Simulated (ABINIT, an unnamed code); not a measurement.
Planning a run of ABINIT 10.8.3.22 (patched build) on LiF (P6_3mc). The input:

```
acell 3*1.0 Angstrom
rprim 
  3.060939817494 -0.000000000024 0.000000000000
  -1.530469908727 2.650851641417 0.000000000000
  0.000000000000 0.000000000000 4.807324570000
ntypat 2
znucl 3 9
natom 4
typat 1 1 2 2
xred 
  0.333333333333 0.666666666667 0.381154260000
  0.666666666667 0.333333333333 0.881154260000
  0.333333333333 0.666666666667 0.993843740000
  0.666666666667 0.333333333333 0.493843740000
pp_dirpath "pseudos"
pseudos "Li.upf, F.upf"
ecut 36
ngkpt 3 3 2
nshiftk 1
shiftk 0 0 0
kptopt 1
chksymbreak 0
istwfk *1
occopt 1
irdwfk 1
optdriver 3
nband 73
ecuteps 6.5
inclvkb 2
awtr 1
symchi 1
indata_prefix "in"
outdata_prefix "out"
tmpdata_prefix "tmp"
```

```sh
abinit run.abi > log
```

Question: Estimate wall time and host memory on 1 MPI rank of Intel Xeon Platinum 8259CL at 2.50GHz (Skylake/Cascade Lake), shared host.

It took 17 s; on shared hardware allow 8.4 s to 34 s. Peak host memory was 0.18 GiB.

[Paths, hosts, dates, memory and timing lines, banners, echoed tables and standing remarks are left out of the program output.]

[Logs are printed without paths, hosts, clocks, repeated set-up lines and the standing remarks that a program may print on its own settings, such as how far it seeks lower states.]

[Runs of the session that timed out or met a known fault of the program may be left out.]

[Hosts, paths, dates, database ids (printed as entryN), source tags and the programs' standing remarks are cut or masked in the printed files.]

[G0W0 gaps are taken among the corrected bands and points alone; a level outside them can change the order at an edge.]

[Where the unnamed code stands beside ABINIT at settings called matched, ABINIT's density can come from a denser mesh and the files from another edition; pairs whose starting gaps differed by over 0.03 eV were left out, so agreement reads better than it is.]
